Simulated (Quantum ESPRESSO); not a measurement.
# HfN: electronic free energy of the static lattice less the lowest against volume, fitted and tested on a withheld row

The database entry behind the starting cell differs from later determinations by our own check (about 0.3 % short), so it need not match the best structure at ambient conditions.

System: HfN, 1 Hf and 1 N in the cell, space group Fm-3m. From the study “HfN (Fm-3m): mode Grüneisen parameters from a pressure series”.

Method: DFT LDA, scalar-relativistic, plane waves, PseudoDojo norm-conserving pseudopotentials (Quantum ESPRESSO 7.5). Settings shared by all rows: cutoff 92 Ry, 16×16×16 k-mesh, Marzari-Vanderbilt occupations, smearing width 0.02 Ry, SCF threshold 1.00e-12 Ry. This run has no spin polarisation although its electron count is odd. Runs of the series that gave no result are left out: press20-relax (not converged).

Each row is one run; the cell is scaled evenly and the fractional positions agree within 0.0002.

Computed values, one withheld (times on 8 MPI ranks of Arm Neoverse V1, shared host):

```tsv
volume (Å³/atom)	electronic free energy of the static lattice less the lowest (meV/atom)	time
10.49	23.98	13 s
10.604	14.02	12 s
10.725	?	13 s
10.853	1.69	14 s
10.991	0.00	15 s
11.136	1.84	15 s
```

**Question.** Choose a law, fit it, and give the withheld electronic free energy of the static lattice less the lowest (volume = 10.725 Å³/atom).

**Law.** Energy against volume follows the Birch–Murnaghan form, which is a polynomial in the Eulerian strain: second order (which fixes B′ at 4), a parabola in t = (V/10.853)^(−2/3) − 1. In symbols, E = c0 + c1 t + c2 t², with electronic free energy of the static lattice less the lowest in meV/atom.

**Fit.** Least squares on 5 rows gives c0 = 1.6909, c1 = 408.506 and c2 = 24541.3.

```tsv
volume (Å³/atom)	t	computed	fit	computed − fit
10.49	0.022939	23.98	23.974	0.006
10.604	0.015594	14.02	14.029	-0.009
10.853	0	1.69	1.691	-0.001
10.991	-0.0083881	0.00	-0.009	0.009
11.136	-0.017015	1.84	1.845	-0.005
```

The slope vanishes at t = -0.008323, so the minimum lies at V = 10.853 × (1 + t)^(−3/2) = 10.99 Å³/atom. There B = V d²E/dV² = (4/9)(1 + t)² (d²E/dt²) / V = 313 GPa.

**Prediction.** At volume = 10.725 Å³/atom, t = 0.0079407, so the law predicts 6.482 meV/atom. The computed value is 6.49 meV/atom, 0.008 above the prediction. The row lies between fitted rows, so this is an interpolation. The miss is about equal to the rms residual of the fit, 0.007.

[Host names and launcher messages were left out of these logs when they were recorded.]

[Logs are printed without paths, hosts, clocks, repeated set-up lines and the standing remarks that a program may print on its own settings, such as how far it seeks lower states.]

[Hosts, paths, dates, database ids (printed as entryN), source tags and the programs' standing remarks are cut or masked in the printed files.]
